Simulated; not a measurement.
# BP (F-43m): Y_B, q = +1

How does the lattice of BP (F-43m) respond to Y_B at charge +1, and which states lie at the filling edge? The model is a cell of 54 host atoms with 1 B taken out and 1 Y put in.

Method: plane-wave PAW DFT, r2SCAN; relaxation and single points of a defect supercell at fixed charge in a uniform background.

## (1) The starting structure

The cell holds 54 atoms: 26 B, 27 P and 1 Y. Cell: a = 9.623 Å, b = 9.623 Å, c = 9.623 Å, α = 60.0°, β = 60.0°, γ = 60.0°. It derives from BP (space group F-43m). Nearest the centre at fractional (0.667, 0.333, 0.667): Y47 at 0.00 Å, P22 at 1.96 Å, P24 at 1.96 Å, P40 at 1.96 Å, P28 at 1.96 Å, B41 at 3.21 Å, B53 at 3.21 Å, B35 at 3.21 Å. The cell carries charge +1.

Coordinates:

```xyz
54
Lattice="0.0000 6.8046 6.8046 6.8046 0.0000 6.8046 6.8046 6.8046 0.0000" Properties=species:S:1:pos:R:3 pbc="T T T"
B     0.0000    0.0000    0.0000
P     3.4023    3.4023    3.4023
B     2.2682    2.2682    0.0000
P     5.6705    5.6705    3.4023
B     4.5364    4.5364    0.0000
P     7.9386    7.9386    3.4023
B     2.2682    0.0000    2.2682
P     5.6705    3.4023    5.6705
B     4.5364    2.2682    2.2682
P     7.9386    5.6705    5.6705
B     6.8046    4.5364    2.2682
P    10.2068    7.9386    5.6705
B     4.5364    0.0000    4.5364
P     7.9386    3.4023    7.9386
B     6.8046    2.2682    4.5364
P    10.2068    5.6705    7.9386
B     9.0727    4.5364    4.5364
P    12.4750    7.9386    7.9386
B     0.0000    2.2682    2.2682
P     3.4023    5.6705    5.6705
B     2.2682    4.5364    2.2682
P     5.6705    7.9386    5.6705
B     4.5364    6.8046    2.2682
P     7.9386   10.2068    5.6705
B     2.2682    2.2682    4.5364
P     5.6705    5.6705    7.9386
B     4.5364    4.5364    4.5364
P     7.9386    7.9386    7.9386
B     6.8046    6.8046    4.5364
P    10.2068   10.2068    7.9386
B     4.5364    2.2682    6.8046
P     7.9386    5.6705   10.2068
B     6.8046    4.5364    6.8046
P    10.2068    7.9386   10.2068
B     9.0727    6.8046    6.8046
P    12.4750   10.2068   10.2068
B     0.0000    4.5364    4.5364
P     3.4023    7.9386    7.9386
B     2.2682    6.8046    4.5364
P     5.6705   10.2068    7.9386
B     4.5364    9.0727    4.5364
P     7.9386   12.4750    7.9386
B     2.2682    4.5364    6.8046
P     5.6705    7.9386   10.2068
B     4.5364    6.8046    6.8046
P     7.9386   10.2068   10.2068
Y     6.8046    9.0727    6.8046
P    10.2068   12.4750   10.2068
B     4.5364    4.5364    9.0727
P     7.9386    7.9386   12.4750
B     6.8046    6.8046    9.0727
P    10.2068   10.2068   12.4750
B     9.0727    9.0727    9.0727
P    12.4750   12.4750   12.4750
```

Known beforehand: the electronic dielectric constant, 9.31, and the static one, 9.42, computed on the host (DFPT, PBEsol, on the r2SCAN cell), and a cell off the functional's own equilibrium shifts the ionic part.

The cell's shortest repeat is 9.6 Å.

The run is spin-polarised, with the moment locked to 1 μB.

## (2) Relaxing the atoms, r2SCAN

Random displacements of about 0.05 Å break the site symmetry at the start, so that the relaxation can reach a distorted minimum if there is one. Forces are taken on a 2×2×2 shifted mesh. The cell holds 1 electron fewer than the neutral one, with a uniform background that keeps it neutral on the whole. The electron count is odd, so at least one spin is unpaired; this run locks the moment at 1 μB.

File qp1_M1.relax/input.yaml:

```yaml
crystal:
  lattice:
    - [0.0, 2.26818541, 2.26818541]
    - [2.26818541, 0.0, 2.26818541]
    - [2.26818541, 2.26818541, 0.0]
  atoms:
    - { symbol: B, position: [0.0, 0.0, 0.0] }
    - { symbol: P, position: [0.75, 0.75, 0.75] }
  supercell: [3, 3, 3]
  defects: [{ substitution: { at: 46, symbol: "Y" } }]
total_charge: 1
basis:
  ecutwfc: 500
  xc_grid: 2
hamiltonian:
  xc: r2scan
  pseudopotentials: { kind: paw, paw: { folder: soft_1 } }
kpoints:
  mp_grid: { grid: [2, 2, 2], shift: [0.5, 0.5, 0.5] }
magnetization:
  spin_polarized: true
  initial_magnetization: 1
  spin_locking: { lock_magnetization: hard }
scf:
  occupations: { method: fixed }
  max_iter: 100
output:
  forces: true
  charged_corrections: { epsilon: 9.31, static_epsilon: 9.42 }
relax:
  f_tol: 0.02
  max_steps: 80
  random_displacement: { amplitude: 0.05, seed: 6852 }
checkpoint:
  write: "../qp1_M1.relax.run"
  compress: false
  write_wavefunctions: true
  write_every: 100000
```

Started as:

```sh
$ dft run input.yaml --threads 4 --pin off --max-ram 7536MiB --backend cpu --events-out ev --progress --plain --runs-dir out
```

Numbers of over 12 decimals in the logs are rounded to 6 here.

The log of the run:

```text
[... repeated set-up lines and file paths are left out, and long positions are rounded to six places ...]
Warning: This run holds its total moment fixed (magnetization.spin_locking.lock_magnetization: hard) and mixes its density by anderson or broyden (scf.mixing.algorithm, typed or taken by auto). [...]
Engine: dft, aarch64-unknown-linux-gnu
Pseudopotentials: kind: paw
Pseudopotential: B, paw, valence charge 3, recommended cutoff 500 eV (meta_gga), soft_1/B.paw
Pseudopotential: P, paw, valence charge 5, recommended cutoff 500 eV (meta_gga), soft_1/P.paw
Pseudopotential: Y, paw, valence charge 11, recommended cutoff 500 eV (meta_gga), soft_1/Y.paw
Functional definition: r2SCAN
  parameter k0 = 0.174
  parameter k1 = 0.065
  parameter a1 = 4.9479
  exchange = r2scan_x(k0 = k0, k1 = k1, a1 = a1)
  correlation = r2scan_c
Crystal: 54 atoms, lattice volume = 630.129 Å³
Basis set: ecut = 500 eV, 16049 PW (Γ), exchange–correlation on 144×144×144 points (8 copies of the dense FFT grid, shifted against one another)
Bands: 166, of which v1, the nominal top of the filled ones, is band 112 counted from 1 (111 counted from 0)
Symmetry: 1 space group operations
k-points: 4 of 8 (time reversal used)
Non-local potential: B, projectors of the file, l = 0: 2, l = 1: 2, l = 2: 1
Non-local potential: P, projectors of the file, l = 0: 2, l = 1: 2, l = 2: 1
Non-local potential: Y, projectors of the file, l = 0: 3, l = 1: 2, l = 2: 2, l = 3: 1
PAW form: soft (Blöchl's): semilocal exchange-correlation on the pseudo side does not see the compensation charge
PAW frozen core: B, regenerated for the run's functional (the file was generated under x = pbe(κ = 0.804, μ = 0.219515), c = pbe(β = 0.066725))
PAW frozen core: P, regenerated for the run's functional (the file was generated under x = pbe(κ = 0.804, μ = 0.219515), c = pbe(β = 0.066725))
PAW frozen core: Y, regenerated for the run's functional (the file was generated under x = pbe(κ = 0.804, μ = 0.219515), c = pbe(β = 0.066725))
PAW one-centre angular grid: B, 302 points (default); XC on 223 of its mesh's 2233 points in the sphere
PAW one-centre angular grid: P, 302 points (default); XC on 160 Gauss nodes
PAW one-centre angular grid: Y, 590 points (default); XC on 160 Gauss nodes
Initial density: superposition of atomic densities (chi_scale 0.1, normalization cell, long waves kept (reshape's long-wave potential 0.10 eV rms))
Starting moments: Σ|m| = 1 μB on 54 of 54 sites
Initial wavefunctions: pseudopotential atomic-orbital guess
Functional: x = r2scan, c = r2scan; τ floored in thin density (d = 2e-4 eV/Å³)
SCF iter   1: F=—  HF=-28464.468036 eV  |F-HF|=—  |Δ(HF+E_count)|=         —  Δρ=4.86e-2 (↑4.86e-2 ↓4.75e-2)  dr2=1.59e2  dr2_τ=2.14e0  dr2_m=6.00e-3  M=1.000 μB ∫|m|=1.000 μB  β_m=1.20  ethr=3.10e-3  ⟨swp⟩=5.0  Hψ=5319  notcnv=0  defer=416
preconditioner: auto → Resta (q_TF=auto, 2.295 Å⁻¹)  ε∞=4.7  [insulator: Δε(μ)=0.091 eV  Ē_g=11.348 eV  n_scr=136 (ndim 8)  ℏωp=21.7 eV  f_vac=0.000  ε∞_Penn≈4.7]
spin=Collinear: Resta preconditioning applied to the charge; magnetization (m = ρ↑ − ρ↓) channel mixes plain (no charge-response kernel on spin).
SCF iter   2: F=—  HF=-28444.940649 eV  |F-HF|=—  |Δ(HF+E_count)|=    1.95e1  Δρ=3.06e-2 (↑3.06e-2 ↓3.03e-2)  dr2=2.57e1  dr2_τ=4.98e-1  dr2_m=9.37e-3  M=1.000 μB ∫|m|=1.025 μB  β_m=1.20  ethr=3.10e-3  ⟨swp⟩=5.0  Hψ=2467  notcnv=0  defer=419  κ⁻¹=1.0e0(r=1)
SCF iter   3: F=—  HF=-28443.081410 eV  |F-HF|=—  |Δ(HF+E_count)|=    1.86e0  Δρ=1.98e-2 (↑1.97e-2 ↓1.98e-2)  dr2=9.62e0  dr2_τ=3.00e-2  dr2_m=4.69e-3  M=1.000 μB ∫|m|=1.069 μB  β_m=1.20  ethr=3.10e-3  ⟨swp⟩=3.8  Hψ=2123  notcnv=0  defer=419  κ⁻¹=3.5e-2(r=2)
SCF iter   4: F=—  HF=-28442.012121 eV  |F-HF|=—  |Δ(HF+E_count)|=    1.07e0  Δρ=7.17e-3 (↑7.17e-3 ↓7.12e-3)  dr2=1.34e0  dr2_τ=5.12e-3  dr2_m=2.53e-3  M=1.000 μB ∫|m|=1.126 μB  β_m=1.20  ethr=3.10e-3  ⟨swp⟩=3.2  Hψ=2213  notcnv=0  defer=416  κ⁻¹=5.8e-3(r=3)
SCF iter   5: F=—  HF=-28441.969466 eV  |F-HF|=—  |Δ(HF+E_count)|=   4.27e-2  Δρ=3.07e-3 (↑3.07e-3 ↓3.03e-3)  dr2=2.59e-1  dr2_τ=1.01e-3  dr2_m=1.30e-3  M=1.000 μB ∫|m|=1.107 μB  β_m=1.20  ethr=6.03e-4  ⟨swp⟩=3.2  Hψ=1836  notcnv=0  defer=420  κ⁻¹=7.9e-4(r=4)
SCF iter   6: F=—  HF=-28441.973853 eV  |F-HF|=—  |Δ(HF+E_count)|=   4.39e-3  Δρ=1.15e-3 (↑1.15e-3 ↓1.09e-3)  dr2=4.78e-2  dr2_τ=4.64e-4  dr2_m=2.94e-4  M=1.000 μB ∫|m|=1.078 μB  β_m=1.20  ethr=1.16e-4  ⟨swp⟩=3.0  Hψ=1849  notcnv=0  defer=420  κ⁻¹=1.3e-4(r=5)
SCF iter   7: F=—  HF=-28441.975134 eV  |F-HF|=—  |Δ(HF+E_count)|=   1.28e-3  Δρ=6.00e-4 (↑6.00e-4 ↓5.33e-4)  dr2=4.67e-3  dr2_τ=1.19e-4  dr2_m=2.20e-4  M=1.000 μB ∫|m|=1.077 μB  β_m=1.20  ethr=2.14e-5  ⟨swp⟩=3.0  Hψ=1969  notcnv=0  defer=420  κ⁻¹=2.4e-5(r=6)
SCF iter   8: F=—  HF=-28441.976901 eV  |F-HF|=—  |Δ(HF+E_count)|=   1.77e-3  Δρ=3.73e-4 (↑3.37e-4 ↓3.73e-4)  dr2=2.03e-3  dr2_τ=4.25e-5  dr2_m=5.15e-5  M=1.000 μB ∫|m|=1.077 μB  β_m=1.20  ethr=2.09e-6  ⟨swp⟩=2.4  Hψ=2189  notcnv=0  defer=420  κ⁻¹=7.1e-6(r=7)
SCF iter   9: F=—  HF=-28441.977624 eV  |F-HF|=—  |Δ(HF+E_count)|=   7.23e-4  Δρ=2.14e-4 (↑2.13e-4 ↓2.14e-4)  dr2=6.99e-4  dr2_τ=1.38e-5  dr2_m=1.57e-6  M=1.000 μB ∫|m|=1.079 μB  β_m=1.20  ethr=9.10e-7  ⟨swp⟩=2.5  Hψ=1847  notcnv=0  defer=420  κ⁻¹=1.9e-6(r=8)
SCF iter  10: F=—  HF=-28441.977898 eV  |F-HF|=—  |Δ(HF+E_count)|=   2.74e-4  Δρ=8.02e-5 (↑8.02e-5 ↓7.92e-5)  dr2=9.78e-5  dr2_τ=1.64e-6  dr2_m=5.84e-6  M=1.000 μB ∫|m|=1.080 μB  β_m=1.20  ethr=3.14e-7  ⟨swp⟩=2.0  Hψ=1817  notcnv=0  defer=420  κ⁻¹=2.8e-6(r=8)
SCF iter  11: F=—  HF=-28441.977941 eV  |F-HF|=—  |Δ(HF+E_count)|=   4.34e-5  Δρ=5.60e-5 (↑4.84e-5 ↓5.60e-5)  dr2=4.99e-5  dr2_τ=5.27e-7  dr2_m=1.52e-6  M=1.000 μB ∫|m|=1.079 μB  β_m=1.20  ethr=4.39e-8  ⟨swp⟩=2.0  Hψ=1823  notcnv=0  defer=420  κ⁻¹=2.0e-6(r=8)
SCF iter  12: F=—  HF=-28441.977956 eV  |F-HF|=—  |Δ(HF+E_count)|=   1.48e-5  Δρ=2.14e-5 (↑2.14e-5 ↓1.88e-5)  dr2=5.31e-6  dr2_τ=8.71e-8  dr2_m=3.20e-7  M=1.000 μB ∫|m|=1.079 μB  β_m=1.20  ethr=4.48e-9  ⟨swp⟩=3.0  Hψ=4578  notcnv=0  κ⁻¹=4.0e-6(r=8)
SCF iter  13: F=—  HF=-28441.977959 eV  |F-HF|=—  |Δ(HF+E_count)|=   3.32e-6  Δρ=6.63e-6 (↑6.63e-6 ↓6.02e-6)  dr2=8.09e-7  dr2_τ=2.09e-8  dr2_m=7.18e-8  M=1.000 μB ∫|m|=1.079 μB  β_m=1.20  ethr=2.38e-9  ⟨swp⟩=4.1  Hψ=3222  notcnv=0  κ⁻¹=5.1e-6(r=8)
SCF iter  14: F=-28441.977959 eV  HF=-28441.977960 eV  |F-HF|=1.42e-7  |Δ(HF+E_count)|=   2.26e-7  Δρ=3.31e-6 (↑3.19e-6 ↓3.31e-6)  dr2=2.11e-7  dr2_τ=9.05e-9  dr2_m=7.01e-9  M=1.000 μB ∫|m|=1.079 μB  ethr=3.63e-10  ⟨swp⟩=4.0  Hψ=3205  notcnv=0
SCF 1 converged in 14 iterations: F = -28441.977959 eV  dr2 = 2.11e-7
[...]
SCF iter   6: F=—  HF=-28458.252138 eV  |F-HF|=—  |Δ(HF+E_count)|=   2.09e-4  Δρ=1.70e-5 (↑1.70e-5 ↓1.66e-5)  dr2=5.74e-6  dr2_τ=7.61e-8  dr2_m=4.31e-8  M=1.000 μB ∫|m|=1.160 μB  β_m=1.20  ethr=8.65e-9  ⟨swp⟩=2.2  Hψ=1828  notcnv=0  defer=420  κ⁻¹=5.8e-5(r=5)
SCF iter   7: F=—  HF=-28458.252139 eV  |F-HF|=—  |Δ(HF+E_count)|=   1.60e-6  Δρ=6.76e-6 (↑6.55e-6 ↓6.76e-6)  dr2=5.75e-7  dr2_τ=1.50e-8  dr2_m=3.05e-8  M=1.000 μB ∫|m|=1.160 μB  β_m=1.20  ethr=2.57e-9  ⟨swp⟩=2.8  Hψ=1833  notcnv=0  defer=420  κ⁻¹=8.7e-6(r=6)
SCF iter   8: F=—  HF=-28458.252139 eV  |F-HF|=—  |Δ(HF+E_count)|=   3.63e-7  Δρ=4.20e-6 (↑4.13e-6 ↓4.20e-6)  dr2=2.41e-7  dr2_τ=4.39e-9  dr2_m=4.00e-9  M=1.000 μB ∫|m|=1.160 μB  β_m=1.20  ethr=2.58e-10  ⟨swp⟩=2.9  Hψ=1841  notcnv=0  defer=420  κ⁻¹=2.2e-6(r=7)
SCF iter   9: F=—  HF=-28458.252140 eV  |F-HF|=—  |Δ(HF+E_count)|=   1.07e-7  Δρ=1.69e-6 (↑1.69e-6 ↓1.64e-6)  dr2=2.90e-8  dr2_τ=7.10e-10  dr2_m=3.04e-9  M=1.000 μB ∫|m|=1.160 μB  β_m=1.20  ethr=4.48e-11  ⟨swp⟩=3.0  Hψ=4346  notcnv=0  κ⁻¹=5.5e-7(r=8)
SCF iter  10: F=—  HF=-28458.252140 eV  |F-HF|=—  |Δ(HF+E_count)|=   3.77e-8  Δρ=6.52e-7 (↑6.07e-7 ↓6.52e-7)  dr2=7.48e-9  dr2_τ=9.37e-11  dr2_m=2.70e-10  M=1.000 μB ∫|m|=1.160 μB  β_m=1.20  ethr=1.30e-11  ⟨swp⟩=4.4  Hψ=3268  notcnv=0  κ⁻¹=7.8e-7(r=8)
SCF iter  11: F=-28458.252140 eV  HF=-28458.252140 eV  |F-HF|=5.97e-10  |Δ(HF+E_count)|=   3.44e-9  Δρ=3.28e-7 (↑3.28e-7 ↓3.20e-7)  dr2=2.15e-9  dr2_τ=2.20e-11  dr2_m=1.77e-11  M=1.000 μB ∫|m|=1.160 μB  ethr=3.35e-12  ⟨swp⟩=4.0  Hψ=3150  notcnv=0
SCF 11 converged in 11 iterations: F = -28458.252140 eV  dr2 = 2.15e-9
relax step  11: F+E_penalty+E_count = -28458.25213964 eV  Δ(F+E_penalty+E_count) = -3.022e-3 eV  max|allowed force component| = 1.543e-2 eV/Å  Δτ_max = 0.0313 Å  (11 SCF iters, accepted)
NSCF: frozen V_eff on 4 k-points
the band table was solved once a step of the walk had ended and its energy, with any forces and stress, was formed, with the checks that follow a solve (8045 applications of the Hamiltonian). They found nothing against the state; [...]
iter 1 solved again at ethr=1.00e-12 eV; its pass at ethr=3.10e-3 eV (dr2=2.15e-9 eV) is discarded
SCF iter   1: F=—  HF=-28458.252140 eV  |F-HF|=—  |Δ(HF+E_count)|=         —  Δρ=3.27e-7 (↑3.27e-7 ↓3.20e-7)  dr2=2.15e-9  dr2_τ=2.20e-11  dr2_m=1.73e-11  M=1.000 μB ∫|m|=1.160 μB  β_m=1.20  ethr=1.00e-12  ⟨swp⟩=2.5  Hψ=4541  notcnv=0
SCF iter   2: F=-28458.252140 eV  HF=-28458.252140 eV  |F-HF|=4.98e-10  |Δ(HF+E_count)|=  4.80e-10  Δρ=2.41e-7 (↑2.41e-7 ↓2.40e-7)  dr2=1.11e-9  dr2_τ=1.17e-11  dr2_m=8.14e-13  M=1.000 μB ∫|m|=1.160 μB  ethr=1.00e-12  ⟨swp⟩=2.0  Hψ=2252  notcnv=0
SCF 12 converged in 2 iterations: F = -28458.252140 eV  dr2 = 1.11e-9
NSCF: frozen V_eff on 4 k-points
the band table was solved once a step of the walk had ended and its energy, with any forces and stress, was formed, with the checks that follow a solve (4942 applications of the Hamiltonian). They found nothing against the state; [...]
SCF converged after 2 iterations
Stability not checked: this state was not tested for a lower state beside it, because the mixer in use, unlike msr1, does not test its closes by its own steps (another_mixer; see scf.mixing.algorithm and scf.lower_state_search)
Magnetization: 1.0000 μB (112.0000 up, 111.0000 down)
Absolute magnetization: 1.1640 μB (∫|ρ↑−ρ↓|, with the PAW one-centre terms)
Spin contamination: 0.0093 ħ² per cell (⟨S²⟩ above its minimum at these occupations)
Per-site moments (μB) at R_I (Å): [(0.000336244, 0.807668), (0.000411606, 0.798488), (0.00142786, 0.808500), [... 51 left out ...]
Free energy (F): -28458.252140 eV
Harris-Foulkes:  -28458.252140 eV  (|F-HF|=4.98e-10)
Internal energy: -28458.252140 eV  (E = F + TS)
E sigma→0 (E₀):  -28458.252140 eV
Fermi energy:    10.036921 (↑ 10.036921, ↓ 9.694956) eV
--- Per-component energies (eV) ---
  E_band       = 467.460823
  E_kinetic    = 3543.280576
  E_local      = -2200.012106  (includes V_loc(G=0)·N_el)
  E_nonlocal   = 1069.980537
  E_hartree    = 676.074584
  E_xc         = -2884.196692
  E_vxc        = -3134.196167  (∫ρ·V_xc dr)
  E_paw        = -20184.842888  (= ΣΔE_a)
  E_vpaw       = -307.968687  (= ΣTr[D̂ρ^β])
  E_aug_tail   = 0.000012  (compensation charges beyond the density's cutoff)
  E_vtau       = 144.227477  (kinetic-family band-sum trace: ∫τ·v_τ [+ j·A + Jᵃ·Aᵃ] dr)
  E_ewald      = -8475.449972
  E_core_change = -3.086191  (= ΣΔE_core)
  E_smearing   = -0.000000  (= −TS)
  E_closure    = 0.000000  (closes the sum)
  E_deformation_potential = 16.874754  (in the stress; not in F)
  Σ components = -28458.252140   (vs F -28458.252140, Δ=0.00e0)
--- Forces (eV/Å), atoms counted from 1 ---
  atom   1  B      0.00140174    -0.00002136     0.00160206
  atom   2  P     -0.00009580     0.00500483     0.00040335
  [... 19 atoms left out ...]
  atom  22  P      0.00152926    -0.01418431    -0.00219891
  [... 1 atom left out ...]
  atom  24  P      0.00331711     0.01210822    -0.00246987
  atom  25  B      0.00257674    -0.00395317    -0.00032594
  [... 2 atoms left out ...]
  atom  28  P      0.01098720     0.01535337     0.01041278
  atom  29  B     -0.00140819    -0.00265243    -0.00463618
  [... 5 atoms left out ...]
  atom  35  B     -0.00066889    -0.00071972    -0.00375171
  [... 4 atoms left out ...]
  atom  40  P      0.00242775     0.00328613    -0.00091681
  atom  41  B     -0.00051980     0.00734455    -0.00098314
  [... 3 atoms left out ...]
  atom  45  B     -0.00475870    -0.00260587    -0.00228493
  [... 1 atom left out ...]
  atom  47  Y     -0.00085894     0.00555905     0.00397645
  [... 7 atoms left out ...]
  max |Σ_I F_I| component: 5.78e-3 eV/Å
--- Charged-cell corrections in eV (Makov–Payne, q = +1.000 e, ε = 9.420) ---
  F (periodic)     = -28458.252140  (uncorrected; the corrections below are reported, never added to it)
  E_corr1          = +0.257494  (monopole, q²α_M/2εL)
  F Makov-Payne    = -28457.994645  (F + E_corr1; no measured alignment; for a localised charge, not one spread in a band: unchecked)
  no potential alignment in this run, which stands beside a crystal: run the host's input off dft write-host-input, and read the two finished runs by dft place-levels (neither reads a slab, a wire or a sheet, whose cell leaves a vacuum)
--- Band table (eV; the first three rows and the last of 8) ---
  k-point 0 ↑: bands = ["-33.4277", "-13.3458", "-13.0971", "-12.9655", [... 158 left out ...] "16.1822", "16.3101", "16.4155", "16.4988"]
  k-point 1 ↑: bands = ["-33.4277", "-13.3459", "-13.0972", "-12.9655", [... 158 left out ...] "15.9304", "16.0060", "16.0901", "16.1384"]
  [... further k-points left out ...]
--- Relaxed structure (11 steps of the walk, 10 accepted, 0 SCFs on fresh bases) ---
  F+E_penalty+E_count = -28458.25213964 eV   max|allowed force component| = 1.543e-2 eV/Å
  atoms:
    - { symbol: B, position: [0.002605, -0.001838, 0.001283] }
    - { symbol: P, position: [0.251479, 0.249897, 0.248371] }
    [... 19 atoms left out ...]
    - { symbol: P, position: [0.557602, 0.200669, 0.555322] }
    [... 1 atom left out ...]
    - { symbol: P, position: [0.585967, 0.235465, 0.942892] }
    - { symbol: B, position: [0.338296, 0.330171, 0.001204] }
    [... 2 atoms left out ...]
    - { symbol: P, position: [0.561407, 0.677100, 0.558735] }
    - { symbol: B, position: [0.325801, 0.328656, 0.667523] }
    [... 5 atoms left out ...]
    - { symbol: B, position: [0.327395, 0.676296, 0.667625] }
    [... 4 atoms left out ...]
    - { symbol: P, position: [0.918572, 0.250773, 0.579470] }
    - { symbol: B, position: [0.676211, -0.015786, 0.677707] }
    [... 3 atoms left out ...]
    - { symbol: B, position: [0.671977, 0.329672, 0.329610] }
    [... 1 atom left out ...]
    - { symbol: Y, position: [0.583825, 0.383286, 0.642269] }
    [... 7 atoms left out ...]
```

It took 14 min on 4 threads of Arm Neoverse V1, shared host; peak memory 3.7 GiB.

Relaxation path:

```
step  energy less that of the first step (eV)  largest force component (eV/Å)
   1                                   0.0000                         11.0690
   2                                  -9.8341                          6.2482
   3                                 -14.3799                          2.3640
   4                                 -15.4179                          1.2951
   5                                 -15.9453                          0.8411
   6                                 -16.1662                          0.5153
   7                                 -16.2120                          0.4004
   8                                 -16.2672                          0.1682
   9                                 -16.2712                          0.1060
  10                                 -16.2695                          0.1366
  11                                 -16.2742                          0.0154
```

Relaxation step 10 was tried and not accepted.

The atoms that moved most (Å, from the sites as typed, ahead of the random displacement, the mean shift of all atoms taken out):

```
atom      dx      dy      dz  length
 P22  -0.527  -0.367  -0.509   0.819
 Y47   0.174  -0.731  -0.222   0.784
 P28   0.470  -0.318   0.491   0.751
 P24   0.079   0.195  -0.079   0.225
 B53   0.054   0.132   0.053   0.152
 B41  -0.033   0.138  -0.040   0.148
 B29  -0.026  -0.047  -0.081   0.097
 B35   0.072  -0.036   0.027   0.085
```

The largest force component ends at 0.0154 eV/Å, within the tolerance of 0.02 eV/Å. The energy fell by 16.27 eV, counted from the randomly displaced start.

Neighbours of Y47 at the end:

```
atom  distance (Å)
 P22         2.445
 P28         2.445
 P24         2.512
 B29         2.660
 P40         2.662
 B35         2.688
 B45         2.933
 P10         2.964
 B51         2.964
 B25         3.009
```

(Part 1 of 2 ends here.)

[Logs are printed without paths, hosts, clocks, repeated set-up lines and the standing remarks that a program may print on its own settings, such as how far it seeks lower states.]

[Hosts, paths, dates, database ids (printed as entryN), source tags and the programs' standing remarks are cut or masked in the printed files.]

[A defect's name tells the site on which it was built; relaxed atoms can leave that site.]

[For some hosts the program warned that the k-mesh of the response run may be too coarse for force constants and the static dielectric constant; such warnings are not shown here.]
